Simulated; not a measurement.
# K2LiAlF6 (Fm-3m): the host for defect calculations, part 2 of 3

Aim: the runs on the perfect crystal K2LiAlF6 (Fm-3m) that a defect calculation needs first.

Plane-wave PAW DFT, PBEsol; relaxation of the host's cell and atoms; PAW set soft_1 (the session's first sound run).

So far. Step 3 (Dielectric tensors of the host): The electronic dielectric tensor is isotropic, 2.12. The static dielectric tensor is isotropic, 7.86. The relaxed cell has a = 7.835 Å (conventional setting).

### 4. Primitive cell on a dense mesh

A dense mesh gives the host's converged energy, against which the supercell's sampling is tested.

This step: plane-wave PAW DFT, PBEsol; single point of the host's primitive cell on a dense mesh; PAW set soft_1.

dense/input.yaml reads:

```yaml
crystal:
  lattice:
    - [0.0, 3.9176836131, 3.9176836131]
    - [3.9176836131, 0.0, 3.9176836131]
    - [3.9176836131, 3.9176836131, 0.0]
  atoms:
    - { symbol: K, position: [0.75, 0.75, 0.75] }
    - { symbol: K, position: [0.25, 0.25, 0.25] }
    - { symbol: Li, position: [0.5, 0.5, 0.5] }
    - { symbol: Al, position: [0.0, 0.0, 0.0] }
    - { symbol: F, position: [0.7669200372, 0.2330799628, 0.2330799628] }
    - { symbol: F, position: [0.2330799628, 0.2330799628, 0.7669200372] }
    - { symbol: F, position: [0.2330799628, 0.7669200372, 0.7669200372] }
    - { symbol: F, position: [0.2330799628, 0.7669200372, 0.2330799628] }
    - { symbol: F, position: [0.7669200372, 0.2330799628, 0.7669200372] }
    - { symbol: F, position: [0.7669200372, 0.7669200372, 0.2330799628] }
basis:
  ecutwfc: 420
  xc_grid: 2
hamiltonian:
  xc: pbesol
  pseudopotentials: { kind: paw, paw: { folder: soft_1 }, xc_functional: pbe }
kpoints:
  mp_grid: { grid: [6, 6, 6] }
scf:
  occupations: { method: fermi_dirac, width: 0.01 }
  max_iter: 80
```

On the command line:

```
$ dft run input.yaml --threads 8 --pin off --max-ram 15073MiB --backend cpu --events-out ev --progress --plain --runs-dir out
```

Numbers of over 12 decimals in the logs are rounded to 6 here.

What it wrote:

```text
[...]
Crystal: 10 atoms, lattice volume = 120.259 Å³
Basis set: ecut = 420 eV, 2397 PW (Γ), exchange–correlation on 80×80×80 points (8 copies of the dense FFT grid, shifted against one another)
Bands: 43, of which v1, the nominal top of the filled ones, is band 33 counted from 1 (32 counted from 0)
Symmetry: 48 space group operations
[...]
k-points: 16 of 216
[...]
SCF iter   1: F=—  HF=-8583.371356 eV  |F-HF|=—  |Δ(HF+E_count)|=         —  Δρ=1.04e-1  dr2=1.42e1  ethr=3.10e-3  ⟨swp⟩=8.7  Hψ=3522  notcnv=0
[...]
SCF iter   8: F=-8577.789305 eV  HF=-8577.789305 eV  |F-HF|=4.02e-8  |Δ(HF+E_count)|=   6.66e-7  Δρ=8.00e-6  dr2=8.45e-8  ethr=1.82e-10  ⟨swp⟩=1.9  Hψ=1762  notcnv=0
SCF 1 converged in 8 iterations: F = -8577.789305 eV  dr2 = 8.45e-8
[...]
SCF converged after 8 iterations
Free energy (F): -8577.789305 eV
[...]
Internal energy: -8577.789305 eV  (E = F + TS)
E sigma→0 (E₀):  -8577.789305 eV
Fermi energy:    6.084775 eV
[...]
```

Wall time 2 s (8 threads of Arm Neoverse N1, shared host); peak memory 0.54 GiB; 9.5 s of CPU time.

### 5. Self-consistent run

This step: plane-wave PAW DFT, PBEsol; single point of the defect-free supercell, a test of its k-points; PAW set soft_1.

System of this step: K2LiAlF6 (Fm-3m). Symmetry: Fm-3m, No. 225, cubic system. The conventional cell has a = 7.835 Å, b = 7.835 Å, c = 7.835 Å, α = 90.00°, β = 90.00°, γ = 90.00°. K has 12 F at 2.77 Å nearest. Li has 6 F at 2.09 Å nearest. Nearest to Al lie 6 F at 1.83 Å. F has 1 Al at 1.83 Å and 1 Li at 2.09 Å and 4 K at 2.77 Å nearest. Farther neighbours and most contacts between anions are not listed.

pristine.sampling/input.yaml reads:

```yaml
crystal:
  lattice:
    - [7.8353672262, 0.0, 0.0]
    - [0.0, 7.8353672262, 0.0]
    - [0.0, 0.0, 7.8353672262]
  atoms:
    - { symbol: K, position: [0.25, 0.25, 0.75] }
    - { symbol: K, position: [0.25, 0.75, 0.25] }
    - { symbol: K, position: [0.75, 0.25, 0.25] }
    - { symbol: K, position: [0.75, 0.75, 0.75] }
    - { symbol: K, position: [0.25, 0.25, 0.25] }
    - { symbol: K, position: [0.25, 0.75, 0.75] }
    - { symbol: K, position: [0.75, 0.25, 0.75] }
    - { symbol: K, position: [0.75, 0.75, 0.25] }
    - { symbol: Li, position: [0.0, 0.0, 0.5] }
    - { symbol: Li, position: [0.0, 0.5, 0.0] }
    - { symbol: Li, position: [0.5, 0.0, 0.0] }
    - { symbol: Li, position: [0.5, 0.5, 0.5] }
    - { symbol: Al, position: [0.0, 0.0, 0.0] }
    - { symbol: Al, position: [0.0, 0.5, 0.5] }
    - { symbol: Al, position: [0.5, 0.0, 0.5] }
    - { symbol: Al, position: [0.5, 0.5, 0.0] }
    - { symbol: F, position: [0.2330799628, 0.0, 0.0] }
    - { symbol: F, position: [0.2330799628, 0.5, 0.5] }
    - { symbol: F, position: [0.7330799628, 0.0, 0.5] }
    - { symbol: F, position: [0.7330799628, 0.5, 0.0] }
    - { symbol: F, position: [0.0, 0.0, 0.2330799628] }
    - { symbol: F, position: [0.0, 0.5, 0.7330799628] }
    - { symbol: F, position: [0.5, 0.0, 0.7330799628] }
    - { symbol: F, position: [0.5, 0.5, 0.2330799628] }
    - { symbol: F, position: [0.2669200372, 0.0, 0.5] }
    - { symbol: F, position: [0.2669200372, 0.5, 0.0] }
    - { symbol: F, position: [0.7669200372, 0.0, 0.0] }
    - { symbol: F, position: [0.7669200372, 0.5, 0.5] }
    - { symbol: F, position: [0.0, 0.2330799628, 0.0] }
    - { symbol: F, position: [0.0, 0.7330799628, 0.5] }
    - { symbol: F, position: [0.5, 0.2330799628, 0.5] }
    - { symbol: F, position: [0.5, 0.7330799628, 0.0] }
    - { symbol: F, position: [0.0, 0.2669200372, 0.5] }
    - { symbol: F, position: [0.0, 0.7669200372, 0.0] }
    - { symbol: F, position: [0.5, 0.2669200372, 0.0] }
    - { symbol: F, position: [0.5, 0.7669200372, 0.5] }
    - { symbol: F, position: [0.0, 0.0, 0.7669200372] }
    - { symbol: F, position: [0.0, 0.5, 0.2669200372] }
    - { symbol: F, position: [0.5, 0.0, 0.2669200372] }
    - { symbol: F, position: [0.5, 0.5, 0.7669200372] }
basis:
  ecutwfc: 420
  xc_grid: 2
hamiltonian:
  xc: pbesol
  pseudopotentials: { kind: paw, paw: { folder: soft_1 }, xc_functional: pbe }
kpoints:
  mp_grid: { grid: [1, 1, 1], shift: [0.25, 0.25, 0.25] }
scf:
  occupations: { method: fermi_dirac, width: 0.01 }
  max_iter: 80
```

What it wrote:

```text
[...]
Crystal: 40 atoms, lattice volume = 481.037 Å³
Basis set: ecut = 420 eV, 9435 PW (Γ), exchange–correlation on 108×108×108 points (8 copies of the dense FFT grid, shifted against one another)
Bands: 172, of which v1, the nominal top of the filled ones, is band 132 counted from 1 (131 counted from 0)
Symmetry: 48 space group operations
k-points: 1
[...]
SCF iter   1: F=—  HF=-34333.488529 eV  |F-HF|=—  |Δ(HF+E_count)|=         —  Δρ=1.04e-1  dr2=5.73e1  ethr=3.10e-3  ⟨swp⟩=7.0  Hψ=810  notcnv=0  defer=9
[...]
SCF iter   8: F=-34311.155374 eV  HF=-34311.155373 eV  |F-HF|=1.98e-7  |Δ(HF+E_count)|=   1.54e-6  Δρ=8.06e-6  dr2=2.99e-7  ethr=1.82e-10  ⟨swp⟩=2.0  Hψ=395  notcnv=0
SCF 1 converged in 8 iterations: F = -34311.155374 eV  dr2 = 2.99e-7
[...]
SCF converged after 8 iterations
Free energy (F): -34311.155374 eV
[...]
Internal energy: -34311.155374 eV  (E = F + TS)
E sigma→0 (E₀):  -34311.155374 eV
Fermi energy:    6.396669 eV
[...]
```

Run time: 2.3 s. Hardware: 8 threads; peak memory 0.76 GiB; 14 s of CPU time.

This step gave:

```
energy over dense mesh : 4.62e-5 eV/atom
```

### 6. Defect free supercell relaxed from its symmetric sites

This cell, the one that will hold the defects, is built from the relaxed host. Its coarser k-points can move the atoms a little, so it is relaxed from the symmetric sites, as the reference for the test of stability.

This step: plane-wave PAW DFT, PBEsol; relaxation of the defect-free supercell from its symmetric sites; PAW set soft_1.

pristine.symmetric/input.yaml, as its differences from pristine.sampling/input.yaml of step 5:

```diff
@@ -57 +57,12 @@
   max_iter: 80
+output:
+  forces: true
+relax:
+  f_tol: 0.01
+  max_steps: 60
+  escape_saddle: false
+checkpoint:
+  write: "../pristine.symmetric.run"
+  compress: false
+  write_wavefunctions: false
+  write_every: 100000
```

What it wrote:

```text
[...]
Crystal: 40 atoms, lattice volume = 481.037 Å³
Basis set: ecut = 420 eV, 9435 PW (Γ), exchange–correlation on 108×108×108 points (8 copies of the dense FFT grid, shifted against one another)
Bands: 172, of which v1, the nominal top of the filled ones, is band 132 counted from 1 (131 counted from 0)
Symmetry: 48 space group operations
k-points: 1
[...]
SCF iter   1: F=—  HF=-34333.488529 eV  |F-HF|=—  |Δ(HF+E_count)|=         —  Δρ=1.04e-1  dr2=5.73e1  ethr=3.10e-3  ⟨swp⟩=7.0  Hψ=810  notcnv=0  defer=9
[...]
SCF iter   8: F=-34311.155374 eV  HF=-34311.155373 eV  |F-HF|=1.97e-7  |Δ(HF+E_count)|=   1.55e-6  Δρ=8.04e-6  dr2=2.95e-7  ethr=9.47e-10  ⟨swp⟩=3.0  Hψ=440  notcnv=0
SCF 1 converged in 8 iterations: F = -34311.155374 eV  dr2 = 2.95e-7
[...]
relax step   1: F+E_penalty+E_count = -34311.15537352 eV  Δ(F+E_penalty+E_count) = +0.000e0 eV  max|allowed force component| = 1.596e-3 eV/Å  Δτ_max = 0.0000 Å  (8 SCF iters, dr2 threshold 2.50e-6 eV, accepted)
[...]
SCF iter   3: F=-34311.155374 eV  HF=-34311.155374 eV  |F-HF|=2.97e-8  |Δ(HF+E_count)|=   4.12e-8  Δρ=3.80e-6  dr2=8.46e-8  ethr=3.79e-11  ⟨swp⟩=3.0  Hψ=419  notcnv=0
SCF 2 converged in 3 iterations: F = -34311.155374 eV  dr2 = 8.46e-8
relax step   2: F+E_penalty+E_count = -34311.15537356 eV  Δ(F+E_penalty+E_count) = -4.154e-8 eV  max|allowed force component| = 1.596e-3 eV/Å  Δτ_max = 0.0000 Å  (3 SCF iters, accepted)
SCF converged after 3 iterations
Free energy (F): -34311.155374 eV
[...]
Internal energy: -34311.155374 eV  (E = F + TS)
E sigma→0 (E₀):  -34311.155374 eV
Fermi energy:    6.396616 eV
[...]
--- Forces (eV/Å), atoms counted from 1 ---
  atom   1  K      0.00159599     0.00159599     0.00159599
  atom   2  K      0.00159599     0.00159599     0.00159599
  atom   3  K      0.00159599     0.00159599     0.00159599
  atom   4  K      0.00159599     0.00159599     0.00159599
  atom   5  K     -0.00159599    -0.00159599    -0.00159599
  atom   6  K     -0.00159599    -0.00159599    -0.00159599
  atom   7  K     -0.00159599    -0.00159599    -0.00159599
  atom   8  K     -0.00159599    -0.00159599    -0.00159599
  atom   9  Li     0.00000000     0.00000000    -0.00000000
  atom  10  Li     0.00000000     0.00000000     0.00000000
  atom  11  Li     0.00000000    -0.00000000    -0.00000000
  atom  12  Li     0.00000000    -0.00000000    -0.00000000
  atom  13  Al     0.00000000    -0.00000000    -0.00000000
  atom  14  Al    -0.00000000    -0.00000000     0.00000000
  atom  15  Al     0.00000000    -0.00000000     0.00000000
  atom  16  Al    -0.00000000    -0.00000000     0.00000000
  atom  17  F      0.00002275     0.00052681     0.00052681
  atom  18  F      0.00002275     0.00052681     0.00052681
  atom  19  F      0.00002275     0.00052681     0.00052681
  atom  20  F      0.00002275     0.00052681     0.00052681
  atom  21  F      0.00052681     0.00052681     0.00002275
  atom  22  F      0.00052681     0.00052681     0.00002275
  atom  23  F      0.00052681     0.00052681     0.00002275
  atom  24  F      0.00052681     0.00052681     0.00002275
  atom  25  F     -0.00002275    -0.00052681    -0.00052681
  atom  26  F     -0.00002275    -0.00052681    -0.00052681
  atom  27  F     -0.00002275    -0.00052681    -0.00052681
  atom  28  F     -0.00002275    -0.00052681    -0.00052681
  atom  29  F      0.00052681     0.00002275     0.00052681
  atom  30  F      0.00052681     0.00002275     0.00052681
  atom  31  F      0.00052681     0.00002275     0.00052681
  atom  32  F      0.00052681     0.00002275     0.00052681
  atom  33  F     -0.00052681    -0.00002275    -0.00052681
  atom  34  F     -0.00052681    -0.00002275    -0.00052681
  atom  35  F     -0.00052681    -0.00002275    -0.00052681
  atom  36  F     -0.00052681    -0.00002275    -0.00052681
  atom  37  F     -0.00052681    -0.00052681    -0.00002275
  atom  38  F     -0.00052681    -0.00052681    -0.00002275
  atom  39  F     -0.00052681    -0.00052681    -0.00002275
  atom  40  F     -0.00052681    -0.00052681    -0.00002275
  max |Σ_I F_I| component: 2.16e-18 eV/Å
--- Relaxed structure (2 steps of the walk, 2 accepted, 0 SCFs on fresh bases) ---
  F+E_penalty+E_count = -34311.15537356 eV   max|allowed force component| = 1.596e-3 eV/Å
  atoms:
    - { symbol: K, position: [0.25, 0.25, 0.75] }
    - { symbol: K, position: [0.25, 0.75, 0.25] }
    - { symbol: K, position: [0.75, 0.25, 0.25] }
    - { symbol: K, position: [0.75, 0.75, 0.75] }
    - { symbol: K, position: [0.25, 0.25, 0.25] }
    - { symbol: K, position: [0.25, 0.75, 0.75] }
    - { symbol: K, position: [0.75, 0.25, 0.75] }
    - { symbol: K, position: [0.75, 0.75, 0.25] }
    - { symbol: Li, position: [0.0, 0.0, 0.5] }
    - { symbol: Li, position: [0.0, 0.5, 0.0] }
    - { symbol: Li, position: [0.5, 0.0, 0.0] }
    - { symbol: Li, position: [0.5, 0.5, 0.5] }
    - { symbol: Al, position: [0.0, 0.0, 0.0] }
    - { symbol: Al, position: [0.0, 0.5, 0.5] }
    - { symbol: Al, position: [0.5, 0.0, 0.5] }
    - { symbol: Al, position: [0.5, 0.5, 0.0] }
    - { symbol: F, position: [0.233080, 0.0, 0.0] }
    - { symbol: F, position: [0.233080, 0.5, 0.5] }
    - { symbol: F, position: [0.7330799628, 0.0, 0.5] }
    - { symbol: F, position: [0.7330799628, 0.5, 0.0] }
    - { symbol: F, position: [0.0, 0.0, 0.233080] }
    - { symbol: F, position: [0.0, 0.5, 0.7330799628] }
    - { symbol: F, position: [0.5, 0.0, 0.7330799628] }
    - { symbol: F, position: [0.5, 0.5, 0.233080] }
    - { symbol: F, position: [0.266920, 0.0, 0.5] }
    - { symbol: F, position: [0.266920, 0.5, 0.0] }
    - { symbol: F, position: [0.7669200372, 0.0, 0.0] }
    - { symbol: F, position: [0.7669200372, 0.5, 0.5] }
    - { symbol: F, position: [0.0, 0.233080, 0.0] }
    - { symbol: F, position: [0.0, 0.7330799628, 0.5] }
    - { symbol: F, position: [0.5, 0.233080, 0.5] }
    - { symbol: F, position: [0.5, 0.7330799628, 0.0] }
    - { symbol: F, position: [0.0, 0.266920, 0.5] }
    - { symbol: F, position: [0.0, 0.7669200372, 0.0] }
    - { symbol: F, position: [0.5, 0.266920, 0.0] }
    - { symbol: F, position: [0.5, 0.7669200372, 0.5] }
    - { symbol: F, position: [0.0, 0.0, 0.7669200372] }
    - { symbol: F, position: [0.0, 0.5, 0.266920] }
    - { symbol: F, position: [0.5, 0.0, 0.266920] }
    - { symbol: F, position: [0.5, 0.5, 0.7669200372] }
```

It took 3.5 s on 8 threads; peak memory 0.79 GiB; 22 s of CPU time.

Hardly anything moved in the relaxation; the energy changed by under 0.2 meV an atom.

[end of part 2 of 3]

[Logs are printed without paths, hosts, clocks, repeated set-up lines and the standing remarks that a program may print on its own settings, such as how far it seeks lower states.]

[Hosts, paths, dates, database ids (printed as entryN), source tags and the programs' standing remarks are cut or masked in the printed files.]

[Runs of the host that timed out are not shown.]

[For some hosts the program warned that the k-mesh of the response run may be too coarse for force constants and the static dielectric constant; such warnings are not always shown.]
